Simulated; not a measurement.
## WS2 (2H monolayer): band gap by G0W0 on PBE

Aim: the quasiparticle gap of WS2 (2H monolayer), starting from PBE.

Calculated with an electronic-structure code; PBE, then G0W0 on it, plane waves, PAW.

**Experimental background.**

- Gap 2.238 ± 0.003 eV: free-particle direct gap at K; magneto-absorption of Rydberg excitons; 4 K; monolayer (exfoliated monolayer encapsulated in hBN) (“Revealing exciton masses and dielectric properties of monolayer semiconductors with high magnetic fields”, 2019, pmc:6744484).

- Gap 2.14 eV: transport (quasiparticle) gap of monolayer from electron and hole threshold voltage difference; ionic liquid gated FET transport; 240 K; monolayer (exfoliated monolayer on SiO2/Si covered by DEME-TFSI ionic liquid) (“Mono- and Bilayer WS2 Light-Emitting Transistors”, 2014, arxiv:1403.7551).

- Gap 2.73 eV: single-particle (quasiparticle) direct gap at K; two-photon photoluminescence excitation; monolayer (mechanically exfoliated monolayer) (“Exciton Binding Energy of Monolayer WS2”, 2014, arxiv:1403.5108).

- Gap 1.99 eV: optical gap, A exciton emission from PL; photoluminescence, 532 nm excitation; monolayer (as-grown MOCVD domains on c-plane sapphire) on Al2O3 (0001) (“Tungsten Oxide Mediated Quasi-van der Waals Epitaxy of WS2 on Sapphire”, 2023, pmc:10062024).

- Gap 1.93 eV: optical gap, neutral exciton PL peak; photoluminescence, 532 nm excitation; monolayer (CVD island on single-layer and bilayer graphene/SiC, ambient conditions) on graphene on 6H-SiC(0001) (“Nanoscale patterning of quasiparticle band alignment”, 2019, arxiv:1903.05345).

This is a selection; 30 further reports are not listed.

## Step 1: The structure

The cell holds 3 atoms: 1 W and 2 S. Cell: a = 3.185 Å, b = 3.185 Å, c = 33.500 Å, α = 90.0°, β = 90.0°, γ = 120.0°. Vacuum lies along c.

The start is a generated structure, not a measured one. At the settings of the band run the largest force is still 0.10 eV/Å. Spin-orbit coupling is left out unless a step names it. The default PAW set here is soft_2. Its files were made with PBE. The Coulomb interaction is cut off across the vacuum.

## Step 2: Relaxing the structure

Gaps follow bond lengths, so the structure is brought to rest first.

This step: DFT, PBE with D3(BJ) dispersion, plane waves, PAW.

File input.yaml:

```yaml
crystal:
  lattice:
    - [3.185, 0.0, 0.0]
    - [-1.5925, 2.7582909111, 0.0]
    - [0.0, 0.0, 33.5]
  atoms:
    - { symbol: W, position: [0.3333333333, 0.6666666667, 0.5] }
    - { symbol: S, position: [0.6666666667, 0.3333333333, 0.5468656717] }
    - { symbol: S, position: [0.6666666667, 0.3333333333, 0.4531343283] }
  periodic: [true, true, false]
kpoints:
  mp_grid: { grid: [9, 9, 1] }
hamiltonian:
  xc: pbe
  dispersion: d3bj
scf:
  occupations: { method: fermi_dirac, width: 0.02 }
relax:
  f_tol: 0.01
  max_steps: 100
  cell: {}
```

Launch:

```bash
> dft run input.yaml --threads 3 --pin off --max-ram 64512MiB --backend cuda --events-out ev --progress --plain --runs-dir out --devices 1 --max-vram 24GiB  # rebuilt from the run's record
```

Numbers of over 12 decimals in the logs are rounded to 6 here.

The program printed:

```text
GPUs: using 1 of 1 available (devices: 1).
Engine: dft, x86_64-unknown-linux-gnu
Pseudopotentials: kind: paw
Pseudopotential: W, paw, valence charge 14, recommended cutoff 420 eV (normal), W.paw
Pseudopotential: S, paw, valence charge 6, recommended cutoff 420 eV (normal), S.paw
Functional definition: PBE
  parameter kappa = 0.804
  parameter beta = 0.066725
  exchange = pbe_x(kappa = kappa, mu = beta*pi^2/3)
  correlation = pbe_c(beta = beta)
device memory: the entry about to start is reckoned to put 1.4 GiB on a device that reports 36.9 GiB free (of which the cap on the GPU budget leaves the run 24.0 GiB)
GPU FFT provider: cuFFT
GPU libraries: cuBLAS 13.8.2, cuFFT 12.4.0, cuSOLVER 12.3.4
Crystal: 3 atoms, lattice volume = 294.303 Å³
Basis set: ecut = 420 eV, 5787 PW (Γ), exchange–correlation on 48×48×450 points (8 copies of the dense FFT grid, shifted against one another)
Bands: 17, of which v1, the nominal top of the filled ones, is band 13 counted from 1 (12 counted from 0)
Symmetry: 12 space group operations
Space group: P-6m2 (ITA 187), of the structure as read, at distance tolerance 6.7e-5 Å
k-points: 12 of 81 (time reversal used)
Non-local potential: W, projectors of the file, l = 0: 3, l = 1: 2, l = 2: 2, l = 3: 1
Non-local potential: S, projectors of the file, l = 0: 2, l = 1: 2, l = 2: 2
PAW form: soft (Blöchl's): semilocal exchange-correlation on the pseudo side does not see the compensation charge
PAW one-centre angular grid: W, 590 points (default); XC on 64 Gauss nodes
PAW one-centre angular grid: S, 110 points (default); XC on 64 Gauss nodes
Initial density: superposition of atomic densities (neutral atoms: chi_scale 0, normalization atom), corrected by the library's trained network
Initial wavefunctions: pseudopotential atomic-orbital guess
GPU buffer pool allocated for 129600 grid points (all kernels)
GPU transforms: local potential and band sums: pruned to the plane-wave sphere, on 24×24×225
Functional: x = pbe(κ = 0.804, μ = 0.219515), c = pbe(β = 0.066725)
SCF iter   1: F=—  HF=-12192.344384 eV  |F-HF|=—  |Δ(HF+E_count)|=         —  Δρ=2.44e-3  dr2=2.17e-2  ethr=1.77e-3  ⟨swp⟩=16.1  Hψ=2060  notcnv=0
preconditioner: auto → Resta (q_TF=auto, 1.821 Å⁻¹)  ε∞=2.1  [insulator: Δε(μ)=1.807 eV  Ē_g=8.667 eV  σ=0.020 eV  W_gap=1.00  n_scr=18 (ndim 8)  ℏωp=9.2 eV  f_vac=0.787  D(μ)=0.00/eV (n_scr^D=0)  ε∞_Penn≈2.1  vacuum switching on, ρ_ref=5.4e-3 e/Å³]
SCF iter   2: F=—  HF=-12192.350633 eV  |F-HF|=—  |Δ(HF+E_count)|=   6.25e-3  Δρ=1.66e-3  dr2=1.48e-2  ethr=8.33e-5  ⟨swp⟩=4.8  Hψ=681  notcnv=0
SCF iter   3: F=—  HF=-12192.349477 eV  |F-HF|=—  |Δ(HF+E_count)|=   1.16e-3  Δρ=9.29e-4  dr2=1.02e-3  ethr=5.70e-5  ⟨swp⟩=3.3  Hψ=379  notcnv=0
SCF iter   4: F=—  HF=-12192.351628 eV  |F-HF|=—  |Δ(HF+E_count)|=   2.15e-3  Δρ=1.50e-4  dr2=5.51e-5  ethr=3.92e-6  ⟨swp⟩=3.9  Hψ=561  notcnv=0
SCF iter   5: F=—  HF=-12192.351784 eV  |F-HF|=—  |Δ(HF+E_count)|=   1.56e-4  Δρ=2.84e-5  dr2=2.89e-6  ethr=2.12e-7  ⟨swp⟩=3.8  Hψ=491  notcnv=0
SCF iter   6: F=—  HF=-12192.351784 eV  |F-HF|=—  |Δ(HF+E_count)|=   4.15e-7  Δρ=8.86e-6  dr2=3.55e-7  ethr=1.11e-8  ⟨swp⟩=3.1  Hψ=368  notcnv=0
SCF iter   7: F=-12192.351784 eV  HF=-12192.351784 eV  |F-HF|=4.15e-9  |Δ(HF+E_count)|=   2.47e-7  Δρ=1.17e-6  dr2=4.26e-9  ethr=3.85e-10  ⟨swp⟩=8.2  Hψ=1127  notcnv=0
SCF 1 converged in 7 iterations: F = -12192.351784 eV  dr2 = 4.26e-9
  greatest PAW one-centre occupation: 1.000 electrons in one spin orbital (limit 2), on the W atom at site 0 (counted from 0), in its partial waves of l = 0
relax step   1: F+E_penalty+E_count = -12192.35178434 eV  Δ(F+E_penalty+E_count) = +0.000e0 eV  max|allowed force component| = 5.871e-2 eV/Å  Δτ_max = 0.0000 Å  P = -1.551 N/m  Ω = 294.303 Å³  fix = [c, alpha, beta]  reactions: c -0.000 N/m  (7 SCF iters, dr2 threshold 1.00e-7 eV, accepted)
[...]
relax step   2: F+E_penalty+E_count = -12192.35718131 eV  Δ(F+E_penalty+E_count) = -5.397e-3 eV  max|allowed force component| = 8.475e-2 eV/Å  Δτ_max = 0.0139 Å  P = +0.405 N/m  Ω = 287.760 Å³  energy of the carried Pulay correction = +2.083e-4 eV  fix = [c, alpha, beta]  reactions: c +0.000 N/m  (6 SCF iters, dr2 threshold 3.00e-7 eV, accepted)
[...]
relax step   3: F+E_penalty+E_count = -12192.35839306 eV  Δ(F+E_penalty+E_count) = -1.212e-3 eV  max|allowed force component| = 4.041e-2 eV/Å  Δτ_max = 0.0099 Å  P = +0.081 N/m  Ω = 289.600 Å³  energy of the carried Pulay correction = +1.493e-4 eV  fix = [c, alpha, beta]  reactions: c +0.000 N/m  (5 SCF iters, dr2 threshold 3.00e-7 eV, accepted)
[...]
relax step   4: F+E_penalty+E_count = -12192.35847566 eV  Δ(F+E_penalty+E_count) = -8.260e-5 eV  max|allowed force component| = 4.462e-4 eV/Å  Δτ_max = 0.0021 Å  P = -0.002 N/m  Ω = 289.590 Å³  energy of the carried Pulay correction = +1.496e-4 eV  fix = [c, alpha, beta]  reactions: c -0.000 N/m  (5 SCF iters, dr2 threshold 1.02e-7 eV, accepted)
[...]
relax step   5: F+E_penalty+E_count = -12192.35833264 eV  Δ(F+E_penalty+E_count) = +1.430e-4 eV  max|allowed force component| = 3.529e-4 eV/Å  Δτ_max = 0.0000 Å  P = -0.002 N/m  Ω = 289.590 Å³  fix = [c, alpha, beta]  reactions: c -0.000 N/m  stress off target by 1.78e-3 N/m on what of the cell is left free  SCF on the basis re-selected at this cell (its energy is not comparable with the rows above)  (8 SCF iters)
basis re-selected at this cell: Δ(F+E_penalty+E_count) = +1.430e-4 eV, ΔP = -0.000 N/m vs the last step (what re-selecting the basis moved, of the pressure what is left beyond the Pulay correction that the steps carried, after the strain that the cell walked since its last selection, with what the two solves' SCF thresholds leave and, on support functions, any second-order correction that the steps lacked; it is no m [...]
SCF converged after 8 iterations
Free energy (F): -12192.358333 eV
Harris-Foulkes:  -12192.358333 eV  (|F-HF|=1.09e-11)
Internal energy: -12192.358333 eV  (E = F + TS)
E sigma→0 (E₀):  -12192.358333 eV
Fermi energy:    -4.726368 eV
--- Per-component energies (eV) ---
  E_band       = -622.084384
  E_kinetic    = 666.302076
  E_local      = -50660.704389  (includes V_loc(G=0)·N_el)
  E_nonlocal   = 57.290558
  E_hartree    = 24932.539414
  E_xc         = -462.121025
  E_vxc        = -414.959512  (∫ρ·V_xc dr)
  E_paw        = -9763.127953  (= ΣΔE_a)
  E_vpaw       = -135.091819  (= ΣTr[D̂ρ^β])
  E_aug_tail   = -0.000062  (compensation charges beyond the density's cutoff)
  E_ewald      = 23038.392666
  E_disp       = -0.929617  (pairwise vdW)
  E_smearing   = -0.000000  (= −TS)
  E_closure    = 0.000000  (closes the sum)
  Σ components = -12192.358333   (vs F -12192.358333, Δ=0.00e0)
--- Forces (eV/Å), atoms counted from 1 ---
  atom   1  W      0.00000000     0.00000000     0.00000000
  atom   2  S      0.00000000     0.00000000    -0.00035289
  atom   3  S     -0.00000000     0.00000000     0.00035289
  max |Σ_I F_I| component: 2.78e-17 eV/Å
--- 2D stress c σ (N/m, compression-positive) ---
       -0.001779      -0.000000       0.000000
       -0.000000      -0.001779       0.000000
        0.000000       0.000000      -0.000000
  P = ½ c Tr σ = -0.0018 N/m
--- Band table (eV; the first three rows and the last of 12) ---
[... rows of the band table ...]
--- Relaxed structure (4 steps of the walk, 4 accepted, 1 SCFs on fresh bases) ---
  F+E_penalty+E_count = -12192.35833264 eV   max|allowed force component| = 3.529e-4 eV/Å   (the final SCF, on the basis selected at the relaxed cell)
  cell:  # Å, volume = 289.5901 Å³
    - [3.159397, -1.4212730185532468e-18, 0]
    - [-1.579698, 2.736118, 0]
    - [0, 0, 33.5]
  atoms:
    - { symbol: W, position: [0.333333, 0.666667, 0.5] }
    - { symbol: S, position: [0.666667, 0.333333, 0.547048] }
    - { symbol: S, position: [0.666667, 0.333333, 0.452952] }
```

It took 6.5 s on 1 × NVIDIA H100 80GB HBM3 (shared by 3 runs) with 3 threads of AMD EPYC 7R13 (Zen 3), shared host; peak memory 1 GiB.

Relaxation path:

| step | energy less that of the first step (eV) | largest force component (eV/Å) | volume (Å³) |
| --- | --- | --- | --- |
| 1 | 0.0000 | 0.0587 | 294.30 |
| 2 | -0.0054 | 0.0848 | 287.76 |
| 3 | -0.0066 | 0.0404 | 289.60 |
| 4 | -0.0067 | 0.0004 | 289.59 |
| 5* | -0.0065 | 0.0004 | 289.59 |

Relaxation steps marked * repeat the geometry before them on a plane-wave basis chosen anew for their cell, so energy and pressure can jump there.

The run keeps the 12 symmetry operations that it works with, so distortions that break them were not tested.

| cell as run | before | after | change |
| --- | --- | --- | --- |
| a (Å) | 3.185 | 3.159 | -0.8 % |
| b (Å) | 3.185 | 3.159 | -0.8 % |

Final coordinates:

```cif
data_structure
_symmetry_space_group_name_H-M 'P 1'
_symmetry_Int_Tables_number 1
_cell_length_a 3.1594
_cell_length_b 3.1594
_cell_length_c 33.5000
_cell_angle_alpha 90.000
_cell_angle_beta 90.000
_cell_angle_gamma 120.000
_cell_volume 289.59
loop_
_atom_site_label
_atom_site_type_symbol
_atom_site_fract_x
_atom_site_fract_y
_atom_site_fract_z
_atom_site_occupancy
W1 W 0.33333 0.66667 0.50000 1
S2 S 0.66667 0.33333 0.54705 1
S3 S 0.66667 0.33333 0.45295 1
```

## Step 3: Bands along the symmetry lines

Levels along a band path, at the cheap level, show where the edges lie and whether the meshes to come will hold them.

This step: DFT, PBE, plane waves, PAW.

The cell differs from the one that the last finished run ended in (c 33.500 → 29.500 Å).

File input.yaml:

```yaml
crystal:
  lattice:
    - [3.1593966215, 0.0, 0.0]
    - [-1.5796983107, 2.7361177348, 0.0]
    - [0.0, 0.0, 29.5]
  atoms:
    - { symbol: W, position: [0.3333333333, 0.6666666667, 0.5] }
    - { symbol: S, position: [0.6666666667, 0.3333333333, 0.5534272555] }
    - { symbol: S, position: [0.6666666667, 0.3333333333, 0.4465727445] }
  periodic: [true, true, false]
kpoints:
  mp_grid: { grid: [9, 9, 1] }
  band_path:
    path:
      - [0, 0, 0]
      - [0.5, 0, 0]
      - [0.3333333333333, 0.3333333333333, 0]
      - [0, 0, 0]
    npoints: 6
hamiltonian:
  xc: pbe
scf:
  occupations: { method: fermi_dirac, width: 0.02 }
  n_extra_bands: 5
output:
  eigenvalues: true
  forces: true
  stress: true
  write_density: true
  write_potential: true
  elf: true
  volumetric_format: npy
```

The program printed:

```text
[...]
GPUs: using 1 of 1 available (devices: 1).
[...]
GPU FFT provider: cuFFT
GPU libraries: cuBLAS 13.8.2, cuFFT 12.4.0, cuSOLVER 12.3.4
Crystal: 3 atoms, lattice volume = 255.012 Å³
Basis set: ecut = 420 eV, 4935 PW (Γ), exchange–correlation on 48×48×400 points (8 copies of the dense FFT grid, shifted against one another)
Bands: 18, of which v1, the nominal top of the filled ones, is band 13 counted from 1 (12 counted from 0)
Symmetry: 12 space group operations
[...]
k-points: 12 of 81 (time reversal used)
[...]
GPU buffer pool allocated for 115200 grid points (all kernels)
[...]
SCF iter   1: F=—  HF=-12191.421787 eV  |F-HF|=—  |Δ(HF+E_count)|=         —  Δρ=2.70e-3  dr2=2.44e-2  ethr=1.77e-3  ⟨swp⟩=16.7  Hψ=2309  notcnv=0
[...]
SCF iter   7: F=-12191.428713 eV  HF=-12191.428713 eV  |F-HF|=4.21e-8  |Δ(HF+E_count)|=   5.50e-8  Δρ=3.01e-6  dr2=2.39e-8  ethr=3.85e-10  ⟨swp⟩=27.3  Hψ=2728  notcnv=0
SCF 1 converged in 7 iterations: F = -12191.428713 eV  dr2 = 2.39e-8
[...]
NSCF: frozen V_eff on 19 k-points, pencils in batches of 32, up to order 80
WARN: The input density's exchange-correlation potential varies sharply where the density is thin. Do not read a vacuum level from v_tot or v_xc, or from such a field of the output density. On a cell that repeats whose density bears no net charge and no dipole along the vacuum's axis use v_es (v_loc + v_h of the components); under efield.dipole_correction with no amplitude use v_es + v_field, which holds any external [...]
SCF converged after 7 iterations
Free energy (F): -12191.428713 eV
[...]
Internal energy: -12191.428713 eV  (E = F + TS)
E sigma→0 (E₀):  -12191.428713 eV
Fermi energy:    -4.726160 eV
[...]
--- Forces (eV/Å), atoms counted from 1 ---
  atom   1  W      0.00000000     0.00000000     0.00000000
  atom   2  S      0.00000000     0.00000000     0.10033195
  atom   3  S      0.00000000     0.00000000    -0.10033195
  max |Σ_I F_I| component: 3.24e-17 eV/Å
--- 2D stress c σ (N/m, compression-positive) ---
        1.816386       0.000000       0.000000
        0.000000       1.816386       0.000000
        0.000000       0.000000       0.000000
  P = ½ c Tr σ = 1.8164 N/m
--- Band table (eV; the first three rows and the last of 12) ---
[... rows of the band table ...]
```

The job ended after 2.5 s (1 × NVIDIA H100 80GB HBM3 (shared by 3 runs) with 3 threads; peak memory 1 GiB; 3.2 s of CPU time).

Numbers from this step:

```
filled bands                    : 13
gap                             : 1.920 eV
valence top at                  : K
conduction bottom at            : K
least direct gap                : 1.920 eV
cell height                     : 29.5 Å
thickness between outer atoms   : 3.152 Å
ionisation potential (top face) : 5.686 eV
electron affinity (top face)    : 3.766 eV
```

The gap is direct, at (0.333, 0.333, 0.000).

Electronic bands along the path, in eV, zero at the top of the highest nominally filled band:

| point | band 10 | band 11 | band 12 | band 13 | band 14 | band 15 | band 16 | band 17 |
| --- | --- | --- | --- | --- | --- | --- | --- | --- |
| Γ | -2.19 | -1.57 | -1.57 | -0.13 | 2.94 | 2.94 | 3.07 | 3.07 |
| halfway | -2.66 | -1.95 | -1.69 | -0.91 | 2.28 | 2.58 | 3.20 | 4.15 |
| M | -3.40 | -2.19 | -1.21 | -0.95 | 2.95 | 3.37 | 4.05 | 4.75 |
| halfway | -3.46 | -2.79 | -2.20 | -0.43 | 2.62 | 3.64 | 3.81 | 4.83 |
| K | -3.90 | -3.29 | -2.43 | 0.00 | 1.92 | 3.29 | 4.07 | 5.64 |
| halfway | -3.47 | -2.25 | -1.38 | -0.88 | 2.00 | 2.83 | 3.02 | 4.59 |
| Γ | -2.19 | -1.57 | -1.57 | -0.13 | 2.94 | 2.94 | 3.07 | 3.07 |

The electronic bands as a text plot (rows in eV):

```
    5.4 |                           +++++++++++
    5.0 |                         ++           ++++
    4.6 |            +++++++++++++                 ++++
    4.2 |         +++   ++++++++++    +++++
    3.7 |     ++++   +++          ++++     ++++        ++++
    3.3 |  +++    +++       ++++++  +++++++++++++++        ++++
    2.9 |+++++++++      ++++++++++                 ++++++++++++++
    2.5 |     ++++++++++          ++++     ++++++++
    2.0 |                             +++++        ++++++++
    1.6 |
    1.2 |
    0.8 |
    0.3 |
   -0.1 |*****                      *******                ******
   -0.5 |     ****              ****       ****        ****
   -0.9 |         ***   ********               ********
   -1.4 |  *******   *********                     ************
   -1.8 |*****    ******      **               ****        ******
   -2.2 |**   ****      ****************   ****    ********    **
   -2.6 |*****    ***             **    ***            **********
   -3.0 |     ****   ***                       ****
   -3.5 |               ***********************************
   -3.9 |         ***                 *********    ****
   -4.3 |            ******************************
         Γ                   M           K                      Γ
```

Valence density in the ca plane at fractional y = 0.333, with atoms of S within 0.2 Å of it. It is the smooth field of the valence electrons, not physical close to the nuclei.

Values in units of 1e-1 e/Å³, 5 rows by 16 columns, each cell a mean:
```
0.0 0.0 0.0 0.0 0.0 0.2 3.7 9.2 4.9 5.0 9.2 3.5 0.2 0.0 0.0 0.0
0.0 0.0 0.0 0.0 0.0 0.3 6.3 7.3 5.6 5.8 7.4 6.1 0.2 0.0 0.0 0.0
0.0 0.0 0.0 0.0 0.0 0.2 3.8 9.1 5.0 5.1 9.1 3.6 0.2 0.0 0.0 0.0
0.0 0.0 0.0 0.0 0.0 0.1 0.9 3.0 5.4 5.2 2.9 0.8 0.1 0.0 0.0 0.0
0.0 0.0 0.0 0.0 0.0 0.1 0.8 2.8 5.2 5.0 2.8 0.8 0.1 0.0 0.0 0.0
```
Columns run along c (16.0 Å, from fractional 0.20 to 0.74 of the cell), rows up along a (3.2 Å). Atoms in or near the plane, at fractional coordinates: S at (0.55, 0.67), S at (0.45, 0.67).

Electrostatic potential energy in the ca plane at fractional y = 0.333, with atoms of S within 0.2 Å of it. With pseudopotentials it is smooth inside the atoms' cores, unlike the true potential.

Ten even steps from '0' (-41 eV) to '9' (0 eV), each cell a mean:
```
99999999999999999974357777763368999999999999
99999999999999999840004888610017999999999999
99999999999999999820103788501106999999999999
99999999999999999840005788620027999999999999
99999999999999999985457777764479999999999999
99999999999999999998887545788899999999999999
99999999999999999999987534689999999999999999
99999999999999999998887655788899999999999999
```
Columns run along c (16.0 Å, from fractional 0.20 to 0.74 of the cell; values clipped at the 3rd and 97th percentile), rows up along a (3.2 Å). Atoms in or near the plane, at fractional coordinates: S at (0.55, 0.67), S at (0.45, 0.67).

(Continued in part 2 of 2.)

[Paths, hosts, dates, memory and timing lines, banners, echoed tables and standing remarks are left out of the program output.]

[Logs are printed without paths, hosts, clocks, repeated set-up lines and the standing remarks that a program may print on its own settings, such as how far it seeks lower states.]

[Runs of the session that timed out or met a known fault of the program may be left out.]

[Cells called generated may have been cut or substituted from an entry of the Crystallography Open Database or the Materials Project.]

[Hosts, paths, dates, database ids (printed as entryN), source tags and the programs' standing remarks are cut or masked in the printed files.]
